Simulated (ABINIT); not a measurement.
# Beyond one shot: BaO (Fm-3m), part 2 of 3

Wanted: G0W0 and self-consistent gaps of BaO (Fm-3m), with the cost of the cycles.

ABINIT 10.8.3; LDA and many-body steps on it, plane waves. Known limits of the many-body steps: not at the basis limit; no spin-orbit coupling; coarse k mesh.

So far. Step 5 (evGW0, cycle 1): Against G0W0 in ABINIT (4×4×4 mesh, 46 bands, screening to 106.1 eV, Godby-Needs plasmon pole), the gap moves by +0.270 eV. This first cycle still uses the starting levels; it takes the full correction, at all points of the mesh, and its linearised value is 3.094 eV. Step 6 (evGW0, cycle 2): Against the cycle before, the gap moves by −0.065 eV.

The database entry behind the starting cell differs from later determinations by our own check (about 0.7 % short), so it need not match the best structure at ambient conditions.

**7. evGW0, cycle 3**

Level of this step: evGW0 on LDA, plane waves, norm-conserving pseudopotentials (ABINIT).

Input file run.abi:

```
acell 3*1.0 Angstrom
rprim 
  -0.000000000000 2.750000000000 2.750000000000
  2.750000000000 -0.000000000000 2.750000000000
  2.750000000000 2.750000000000 -0.000000000000
ntypat 2
znucl 56 8
natom 2
typat 1 2
xred 
  0.000000000000 0.000000000000 0.000000000000
  0.500000000000 0.500000000000 0.500000000000
pp_dirpath "pseudos"
pseudos "Ba.upf, O.upf"
ecut 36
ngkpt 4 4 4
nshiftk 1
shiftk 0 0 0
kptopt 1
chksymbreak 0
istwfk *1
occopt 1
irdwfk 1
optdriver 4
nband 46
gwcalctyp 10
ecutsigx 36
symsigma 1
nkptgw 8
kptgw 
  0.0000000000 0.0000000000 0.0000000000
  0.2500000000 0.0000000000 0.0000000000
  0.5000000000 0.0000000000 0.0000000000
  0.2500000000 0.2500000000 0.0000000000
  0.5000000000 0.2500000000 0.0000000000
  -0.2500000000 0.2500000000 0.0000000000
  0.5000000000 0.5000000000 0.0000000000
  -0.2500000000 0.5000000000 0.2500000000
bdgw 
  1 12
  1 12
  1 12
  1 12
  1 12
  1 12
  1 12
  1 12
ecuteps 3.9
irdscr 1
ppmodel 1
irdqps 1
indata_prefix "in"
outdata_prefix "out"
tmpdata_prefix "tmp"
```

Run with:

```bash
$ OMP_NUM_THREADS=1 mpirun -n 4 abinit run.abi > log
```

Log:

```text
.Version 10.8.3 of ABINIT. v10.8.2 released Aug 2026.

 Symmetries : space group Fm -3 m (#225); Bravais cF (face-center cubic)
[... echo of the input left out ...]
== DATASET  1 ==================================================================
-   mpi_nproc: 4, omp_nthreads: 1 (-1 if OMP is not activated)

--- !DatasetInfo
iteration_state: {dtset: 1, }
dimensions: {natom: 2, nkpt: 8, mband: 46, nsppol: 1, nspinor: 1, nspden: 1, mpw: 2914, }
cutoff_energies: {ecut:  36.0, pawecutdg:  -1.0, }
[...]
.  kptgw no:  3; Maximum DeltaE = (   1.176   0.391) for band index:  1
[...]
.  kptgw no:  7; Maximum DeltaE = (   0.747   0.346) for band index:  1
.  kptgw no:  8; Maximum DeltaE = (  -0.055   0.092) for band index:  1

== END DATASET(S) ==============================================================
================================================================================

 -outvars: echo values of variables after computation  --------
           etotal      0.0000000000E+00
            nband          46
             nkpt           8
          spgroup         225
 [... the other variables as echoed above ...]

 Calculation completed.
```

Run time: 24 s. Hardware: 4 MPI ranks of Arm Neoverse V1, shared host; peak memory 0.9 GiB.

This step gave:

| Item | Value |
| --- | --- |
| quasiparticle gap on the mesh | 3.296 eV |
| gap of the density functional on the mesh | 1.801 eV |
| k of the valence top | 0.5, 0.5, 0 |
| k of the conduction bottom | 0.5, 0.5, 0 |
| least direct quasiparticle gap on the computed points | 3.296 eV |

Against the cycle before, the gap moves by −0.003 eV.

**8. Screening, 4×4×4 mesh, 46 bands, screening to 106.1 eV**

This step: RPA screening on LDA, plane waves, norm-conserving pseudopotentials.

Input file run.abi:

```
acell 3*1.0 Angstrom
rprim 
  -0.000000000000 2.750000000000 2.750000000000
  2.750000000000 -0.000000000000 2.750000000000
  2.750000000000 2.750000000000 -0.000000000000
ntypat 2
znucl 56 8
natom 2
typat 1 2
xred 
  0.000000000000 0.000000000000 0.000000000000
  0.500000000000 0.500000000000 0.500000000000
pp_dirpath "pseudos"
pseudos "Ba.upf, O.upf"
ecut 36
ngkpt 4 4 4
nshiftk 1
shiftk 0 0 0
kptopt 1
chksymbreak 0
istwfk *1
occopt 1
irdwfk 1
optdriver 3
nband 46
ecuteps 3.9
inclvkb 2
awtr 1
symchi 1
gwcalctyp 10
mbpt_sciss 1.724 eV
nqptdm 1
qptdm 
  0 0 0
indata_prefix "in"
outdata_prefix "out"
tmpdata_prefix "tmp"
```

Log:

```text
.Version 10.8.3 of ABINIT. v10.8.2 released Aug 2026.

 Symmetries : space group Fm -3 m (#225); Bravais cF (face-center cubic)
[... echo of the input left out ...]
== DATASET  1 ==================================================================
-   mpi_nproc: 4, omp_nthreads: 1 (-1 if OMP is not activated)

--- !DatasetInfo
iteration_state: {dtset: 1, }
dimensions: {natom: 2, nkpt: 8, mband: 46, nsppol: 1, nspinor: 1, nspden: 1, mpw: 2914, }
cutoff_energies: {ecut:  36.0, pawecutdg:  -1.0, }
electrons: {nelect:   1.60000000E+01, charge:   0.00000000E+00, occopt:   1.00000000E+00, tsmear:   1.00000000E-02, }

 SCREENING: Calculation of the susceptibility and dielectric matrices

 Based on a program developped by R.W. Godby, V. Olevano, G. Onida, and L. Reining.
 Incorporated in ABINIT by V. Olevano, G.-M. Rignanese, and M. Torrent.
.Using double precision arithmetic ; gwpc =  8

[... cell and pseudopotentials left out ...]
--------------------------------------------------------------------------------

 ==== K-mesh for the wavefunctions ====
 Number of points in the irreducible wedge :     8
[... list of points left out ...]
 Together with 48 symmetry operations and time-reversal symmetry
 yields    64 points in the full Brillouin Zone.

 ==== Q-mesh for the screening function ====
 Number of points in the irreducible wedge :     8
[... list of points left out ...]
 Together with 48 symmetry operations and time-reversal symmetry
 yields    64 points in the full Brillouin Zone.

 setmesh: FFT mesh size selected  =    27x   27x   27
          total number of points  =        19683

 vcoul_init : cutoff-mode = AUXILIARY_FUNCTION
 q-points for optical limit:   1
     1)      0.000010    0.000020    0.000030

 Dielectric matrix will be calculated only for some
 selected q points provided by the user through the input variables
 nqptdm and qptdm

- screening: taking advantage of time-reversal symmetry
- Maximum band index for partially occupied states nbvw = 8
- Remaining bands to be divided among processors   nbcw = 38
- Number of bands treated by each node ~9

 rdqps: reading QP wavefunctions of the previous step
        looking for file in_QPS
 file not found, 1st iteration initialized with KS eigenelements

 screening : performing a first self-consistency
 update of the energies in W by a scissor operator
 applying a scissor operator of [eV] :   1.724

 Number of electrons calculated from density =   16.0000; Expected =   16.0000
 average of density, n =  0.057003
 r_s =    1.6119
 omega_plasma =   23.0305 [eV]

 calculating chi0 at frequencies [eV] :
  1    0.000000E+00    0.000000E+00
  2    0.000000E+00    2.303049E+01

--------------------------------------------------------------------------------
  q-point number  1        q = ( 0.000000, 0.000000, 0.000000) [r.l.u.]
--------------------------------------------------------------------------------
[... chi0 elements left out ...]
 For q-point:  0.000010 0.000020 0.000030
  dielectric constant =   3.6791
  dielectric constant without local fields =   4.0499

  Average fulfillment of the sum rule on Im[epsilon] for q-point    1 :     63.68  [%]
[... wings left out ...]
== END DATASET(S) ==============================================================
================================================================================

 -outvars: echo values of variables after computation  --------
           etotal      0.0000000000E+00
            nband          46
             nkpt           8
          spgroup         225
 [... the other variables as echoed above ...]

 Calculation completed.
```

Elapsed: 3.1 s, on 4 MPI ranks; peak memory 0.51 GiB.

This step gave:

```yaml
eps_infinity_with_local_fields_on_this_mesh_along_the_program_s_q_direction: 3.679
the_same_without_local_fields: 4.050
plasma_frequency: 23.03 eV
plane_waves_in_the_screening_matrix: 113
```

This screening uses the functional's bands under a rigid shift, the mean opening of the cycle before.

**9. Screening, 4×4×4 mesh, 46 bands, screening to 106.1 eV**

This step: RPA screening on LDA from quasiparticle energies, plane waves, norm-conserving pseudopotentials.

run.abi: that of step 8 with these lines changed.

```diff
@@ -29,7 +29,13 @@
 symchi 1
+irdqps 1
 gwcalctyp 10
-mbpt_sciss 1.724 eV
-nqptdm 1
+nqptdm 7
 qptdm 
-  0 0 0
+  0.2500000000 0.0000000000 0.0000000000
+  0.5000000000 0.0000000000 0.0000000000
+  0.2500000000 0.2500000000 0.0000000000
+  0.5000000000 0.2500000000 0.0000000000
+  -0.2500000000 0.2500000000 0.0000000000
+  0.5000000000 0.5000000000 0.0000000000
+  -0.2500000000 0.5000000000 0.2500000000
 indata_prefix "in"
```

Input file mrgscr.stdin:

```
2
merged
q0_SCR
out_SCR
1
```

Run with:

```bash
$ OMP_NUM_THREADS=1 mpirun -n 4 abinit run.abi > log; mrgscr < mrgscr.stdin
```

Log:

```text
.Version 10.8.3 of ABINIT. v10.8.2 released Aug 2026.

 Symmetries : space group Fm -3 m (#225); Bravais cF (face-center cubic)
[... echo of the input left out ...]
== DATASET  1 ==================================================================
-   mpi_nproc: 4, omp_nthreads: 1 (-1 if OMP is not activated)

--- !DatasetInfo
iteration_state: {dtset: 1, }
dimensions: {natom: 2, nkpt: 8, mband: 46, nsppol: 1, nspinor: 1, nspden: 1, mpw: 2914, }
cutoff_energies: {ecut:  36.0, pawecutdg:  -1.0, }
[...]
q-point number  1        q = ( 0.250000, 0.000000, 0.000000) [r.l.u.]
--------------------------------------------------------------------------------
[... chi0 elements left out ...]
  Average fulfillment of the sum rule on Im[epsilon] for q-point    2 :     88.24  [%]

--------------------------------------------------------------------------------
  q-point number  2        q = ( 0.500000, 0.000000, 0.000000) [r.l.u.]
--------------------------------------------------------------------------------
[... chi0 elements left out ...]
  Average fulfillment of the sum rule on Im[epsilon] for q-point    3 :     78.19  [%]

 [... 5 further q-points ...]
```

Run time: 6.7 s. Hardware: 4 MPI ranks; peak memory 0.48 GiB.

Numbers from this step:

- plasma frequency: 23.03 eV
- plane waves in the screening matrix: 113

This screening reads the quasiparticle levels of the cycle before.

**10. evGW, cycle 1**

This step: evGW on LDA, plane waves, norm-conserving pseudopotentials.

run.abi: that of step 9 with these lines changed.

```diff
@@ -23,12 +23,10 @@
 irdwfk 1
-optdriver 3
+optdriver 4
 nband 46
-ecuteps 3.9
-inclvkb 2
-awtr 1
-symchi 1
-irdqps 1
 gwcalctyp 10
-nqptdm 7
-qptdm 
+ecutsigx 36
+symsigma 1
+nkptgw 8
+kptgw 
+  0.0000000000 0.0000000000 0.0000000000
   0.2500000000 0.0000000000 0.0000000000
@@ -40,2 +38,15 @@
   -0.2500000000 0.5000000000 0.2500000000
+bdgw 
+  1 12
+  1 12
+  1 12
+  1 12
+  1 12
+  1 12
+  1 12
+  1 12
+ecuteps 3.9
+irdscr 1
+ppmodel 1
+irdqps 1
 indata_prefix "in"
```

Run with:

```bash
$ OMP_NUM_THREADS=1 mpirun -n 4 abinit run.abi > log
```

Log:

```text
.Version 10.8.3 of ABINIT. v10.8.2 released Aug 2026.

 Symmetries : space group Fm -3 m (#225); Bravais cF (face-center cubic)
[... echo of the input left out ...]
== DATASET  1 ==================================================================
-   mpi_nproc: 4, omp_nthreads: 1 (-1 if OMP is not activated)

--- !DatasetInfo
iteration_state: {dtset: 1, }
dimensions: {natom: 2, nkpt: 8, mband: 46, nsppol: 1, nspinor: 1, nspden: 1, mpw: 2914, }
cutoff_energies: {ecut:  36.0, pawecutdg:  -1.0, }
[...]
.  kptgw no:  3; Maximum DeltaE = (  -1.686  -0.063) for band index:  1
[...]
.  kptgw no:  7; Maximum DeltaE = (  -1.258   0.037) for band index:  1
.  kptgw no:  8; Maximum DeltaE = (  -0.422  -0.028) for band index:  2

== END DATASET(S) ==============================================================
================================================================================

 -outvars: echo values of variables after computation  --------
           etotal      0.0000000000E+00
            nband          46
             nkpt           8
          spgroup         225
 [... the other variables as echoed above ...]

 Calculation completed.
```

The job ended after 25 s (4 MPI ranks; peak memory 0.9 GiB).

This step gave:

```
quasiparticle gap on the mesh                         : 3.7 eV
gap of the density functional on the mesh             : 1.801 eV
k of the valence top                                  : 0.5, 0.5, 0
k of the conduction bottom                            : 0.5, 0.5, 0
least direct quasiparticle gap on the computed points : 3.7 eV
```

Against G0W0 in ABINIT (4×4×4 mesh, 46 bands, screening to 106.1 eV, Godby-Needs plasmon pole), the gap moves by +0.606 eV.

**11. Screening, 4×4×4 mesh, 46 bands, screening to 106.1 eV**

This step: RPA screening on LDA, plane waves, norm-conserving pseudopotentials.

Input file run.abi:

```
acell 3*1.0 Angstrom
rprim 
  -0.000000000000 2.750000000000 2.750000000000
  2.750000000000 -0.000000000000 2.750000000000
  2.750000000000 2.750000000000 -0.000000000000
ntypat 2
znucl 56 8
natom 2
typat 1 2
xred 
  0.000000000000 0.000000000000 0.000000000000
  0.500000000000 0.500000000000 0.500000000000
pp_dirpath "pseudos"
pseudos "Ba.upf, O.upf"
ecut 36
ngkpt 4 4 4
nshiftk 1
shiftk 0 0 0
kptopt 1
chksymbreak 0
istwfk *1
occopt 1
irdwfk 1
optdriver 3
nband 46
ecuteps 3.9
inclvkb 2
awtr 1
symchi 1
gwcalctyp 10
mbpt_sciss 2.151 eV
nqptdm 1
qptdm 
  0 0 0
indata_prefix "in"
outdata_prefix "out"
tmpdata_prefix "tmp"
```

Log:

```text
.Version 10.8.3 of ABINIT. v10.8.2 released Aug 2026.

 Symmetries : space group Fm -3 m (#225); Bravais cF (face-center cubic)
[... echo of the input left out ...]
== DATASET  1 ==================================================================
-   mpi_nproc: 4, omp_nthreads: 1 (-1 if OMP is not activated)

--- !DatasetInfo
iteration_state: {dtset: 1, }
dimensions: {natom: 2, nkpt: 8, mband: 46, nsppol: 1, nspinor: 1, nspden: 1, mpw: 2914, }
cutoff_energies: {ecut:  36.0, pawecutdg:  -1.0, }
[...]
[... chi0 elements left out ...]
 For q-point:  0.000010 0.000020 0.000030
  dielectric constant =   3.5636
  dielectric constant without local fields =   3.9156

  Average fulfillment of the sum rule on Im[epsilon] for q-point    1 :     64.59  [%]
[... wings left out ...]
== END DATASET(S) ==============================================================
================================================================================

 -outvars: echo values of variables after computation  --------
           etotal      0.0000000000E+00
            nband          46
             nkpt           8
          spgroup         225
 [... the other variables as echoed above ...]

 Calculation completed.
```

It took 3.2 s on 4 MPI ranks; peak memory 0.51 GiB.

Numbers from this step:

```
ε∞ with local fields, on this mesh, along the program's q direction : 3.564
the same without local fields                                       : 3.916
plasma frequency                                                    : 23.03 eV
plane waves in the screening matrix                                 : 113
```

This screening uses the functional's bands under a rigid shift, the mean opening of the cycle before.

**12. Screening, 4×4×4 mesh, 46 bands, screening to 106.1 eV**

This step: RPA screening on LDA from quasiparticle energies, plane waves, norm-conserving pseudopotentials.

run.abi: that of step 11 with these lines changed.

```diff
@@ -29,7 +29,13 @@
 symchi 1
+irdqps 1
 gwcalctyp 10
-mbpt_sciss 2.151 eV
-nqptdm 1
+nqptdm 7
 qptdm 
-  0 0 0
+  0.2500000000 0.0000000000 0.0000000000
+  0.5000000000 0.0000000000 0.0000000000
+  0.2500000000 0.2500000000 0.0000000000
+  0.5000000000 0.2500000000 0.0000000000
+  -0.2500000000 0.2500000000 0.0000000000
+  0.5000000000 0.5000000000 0.0000000000
+  -0.2500000000 0.5000000000 0.2500000000
 indata_prefix "in"
```

mrgscr.stdin is that of step 9.

Run with:

```bash
$ OMP_NUM_THREADS=1 mpirun -n 4 abinit run.abi > log; mrgscr < mrgscr.stdin
```

Log:

```text
.Version 10.8.3 of ABINIT. v10.8.2 released Aug 2026.

 Symmetries : space group Fm -3 m (#225); Bravais cF (face-center cubic)
[... echo of the input left out ...]
== DATASET  1 ==================================================================
-   mpi_nproc: 4, omp_nthreads: 1 (-1 if OMP is not activated)

--- !DatasetInfo
iteration_state: {dtset: 1, }
dimensions: {natom: 2, nkpt: 8, mband: 46, nsppol: 1, nspinor: 1, nspden: 1, mpw: 2914, }
cutoff_energies: {ecut:  36.0, pawecutdg:  -1.0, }
[...]
q-point number  1        q = ( 0.250000, 0.000000, 0.000000) [r.l.u.]
--------------------------------------------------------------------------------
[... chi0 elements left out ...]
  Average fulfillment of the sum rule on Im[epsilon] for q-point    2 :     90.07  [%]

--------------------------------------------------------------------------------
  q-point number  2        q = ( 0.500000, 0.000000, 0.000000) [r.l.u.]
--------------------------------------------------------------------------------
[... chi0 elements left out ...]
  Average fulfillment of the sum rule on Im[epsilon] for q-point    3 :     79.58  [%]

 [... 5 further q-points ...]
```

Run time: 6.6 s. Hardware: 4 MPI ranks; peak memory 0.48 GiB.

This step gave:

```yaml
plasma_frequency: 23.03 eV
plane_waves_in_the_screening_matrix: 113
```

This screening reads the quasiparticle levels of the cycle before.

**13. evGW, cycle 2**

This step: evGW on LDA, plane waves, norm-conserving pseudopotentials.

run.abi: that of step 12 with these lines changed.

```diff
@@ -23,12 +23,10 @@
 irdwfk 1
-optdriver 3
+optdriver 4
 nband 46
-ecuteps 3.9
-inclvkb 2
-awtr 1
-symchi 1
-irdqps 1
 gwcalctyp 10
-nqptdm 7
-qptdm 
+ecutsigx 36
+symsigma 1
+nkptgw 8
+kptgw 
+  0.0000000000 0.0000000000 0.0000000000
   0.2500000000 0.0000000000 0.0000000000
@@ -40,2 +38,15 @@
   -0.2500000000 0.5000000000 0.2500000000
+bdgw 
+  1 12
+  1 12
+  1 12
+  1 12
+  1 12
+  1 12
+  1 12
+  1 12
+ecuteps 3.9
+irdscr 1
+ppmodel 1
+irdqps 1
 indata_prefix "in"
```

Run with:

```bash
$ OMP_NUM_THREADS=1 mpirun -n 4 abinit run.abi > log
```

Log:

```text
.Version 10.8.3 of ABINIT. v10.8.2 released Aug 2026.

 Symmetries : space group Fm -3 m (#225); Bravais cF (face-center cubic)
[... echo of the input left out ...]
== DATASET  1 ==================================================================
-   mpi_nproc: 4, omp_nthreads: 1 (-1 if OMP is not activated)

--- !DatasetInfo
iteration_state: {dtset: 1, }
dimensions: {natom: 2, nkpt: 8, mband: 46, nsppol: 1, nspinor: 1, nspden: 1, mpw: 2914, }
cutoff_energies: {ecut:  36.0, pawecutdg:  -1.0, }
[...]
.  kptgw no:  3; Maximum DeltaE = (   0.536  -0.002) for band index:  1
[...]
.  kptgw no:  7; Maximum DeltaE = (   0.784  -0.010) for band index:  1
.  kptgw no:  8; Maximum DeltaE = (  -0.235  -0.066) for band index:  1

== END DATASET(S) ==============================================================
================================================================================

 -outvars: echo values of variables after computation  --------
           etotal      0.0000000000E+00
            nband          46
             nkpt           8
          spgroup         225
 [... the other variables as echoed above ...]

 Calculation completed.
```

Elapsed: 25 s, on 4 MPI ranks; peak memory 0.9 GiB; 98 s of CPU time.

Numbers from this step:

```yaml
quasiparticle_gap_on_the_mesh: 3.770 eV
gap_of_the_density_functional_on_the_mesh: 1.801 eV
k_of_the_valence_top: 0.5, 0.5, 0
k_of_the_conduction_bottom: 0.5, 0.5, 0
least_direct_quasiparticle_gap_on_the_computed_points: 3.770 eV
```

Against the cycle before, the gap moves by +0.070 eV.

**14. Screening, 4×4×4 mesh, 46 bands, screening to 106.1 eV**

This step: RPA screening on LDA, plane waves, norm-conserving pseudopotentials.

Input file run.abi:

```
acell 3*1.0 Angstrom
rprim 
  -0.000000000000 2.750000000000 2.750000000000
  2.750000000000 -0.000000000000 2.750000000000
  2.750000000000 2.750000000000 -0.000000000000
ntypat 2
znucl 56 8
natom 2
typat 1 2
xred 
  0.000000000000 0.000000000000 0.000000000000
  0.500000000000 0.500000000000 0.500000000000
pp_dirpath "pseudos"
pseudos "Ba.upf, O.upf"
ecut 36
ngkpt 4 4 4
nshiftk 1
shiftk 0 0 0
kptopt 1
chksymbreak 0
istwfk *1
occopt 1
irdwfk 1
optdriver 3
nband 46
ecuteps 3.9
inclvkb 2
awtr 1
symchi 1
gwcalctyp 10
mbpt_sciss 2.218 eV
nqptdm 1
qptdm 
  0 0 0
indata_prefix "in"
outdata_prefix "out"
tmpdata_prefix "tmp"
```

Log:

```text
.Version 10.8.3 of ABINIT. v10.8.2 released Aug 2026.

 Symmetries : space group Fm -3 m (#225); Bravais cF (face-center cubic)
[... echo of the input left out ...]
== DATASET  1 ==================================================================
-   mpi_nproc: 4, omp_nthreads: 1 (-1 if OMP is not activated)

--- !DatasetInfo
iteration_state: {dtset: 1, }
dimensions: {natom: 2, nkpt: 8, mband: 46, nsppol: 1, nspinor: 1, nspden: 1, mpw: 2914, }
cutoff_energies: {ecut:  36.0, pawecutdg:  -1.0, }
[...]
[... chi0 elements left out ...]
 For q-point:  0.000010 0.000020 0.000030
  dielectric constant =   3.5466
  dielectric constant without local fields =   3.8958

  Average fulfillment of the sum rule on Im[epsilon] for q-point    1 :     64.73  [%]
[... wings left out ...]
== END DATASET(S) ==============================================================
================================================================================

 -outvars: echo values of variables after computation  --------
           etotal      0.0000000000E+00
            nband          46
             nkpt           8
          spgroup         225
 [... the other variables as echoed above ...]

 Calculation completed.
```

Run time: 3.1 s. Hardware: 4 MPI ranks; peak memory 0.51 GiB; 12 s of CPU time.

This step gave:

```
ε∞ with local fields, on this mesh, along the program's q direction : 3.547
the same without local fields                                       : 3.896
plasma frequency                                                    : 23.03 eV
plane waves in the screening matrix                                 : 113
```

This screening uses the functional's bands under a rigid shift, the mean opening of the cycle before.

[end of part 2 of 3]

[Paths, hosts, dates, memory and timing lines, banners, echoed tables and standing remarks are left out of the program output.]

[Logs are printed without paths, hosts, clocks, repeated set-up lines and the standing remarks that a program may print on its own settings, such as how far it seeks lower states.]

[Runs of the session that timed out or met a known fault of the program may be left out.]

[Hosts, paths, dates, database ids (printed as entryN), source tags and the programs' standing remarks are cut or masked in the printed files.]

[G0W0 gaps are taken among the corrected bands and points alone; a level outside them can change the order at an edge.]

[Where the unnamed code stands beside ABINIT at settings called matched, ABINIT's density can come from a denser mesh and the files from another edition; pairs whose starting gaps differed by over 0.03 eV were left out, so agreement reads better than it is.]
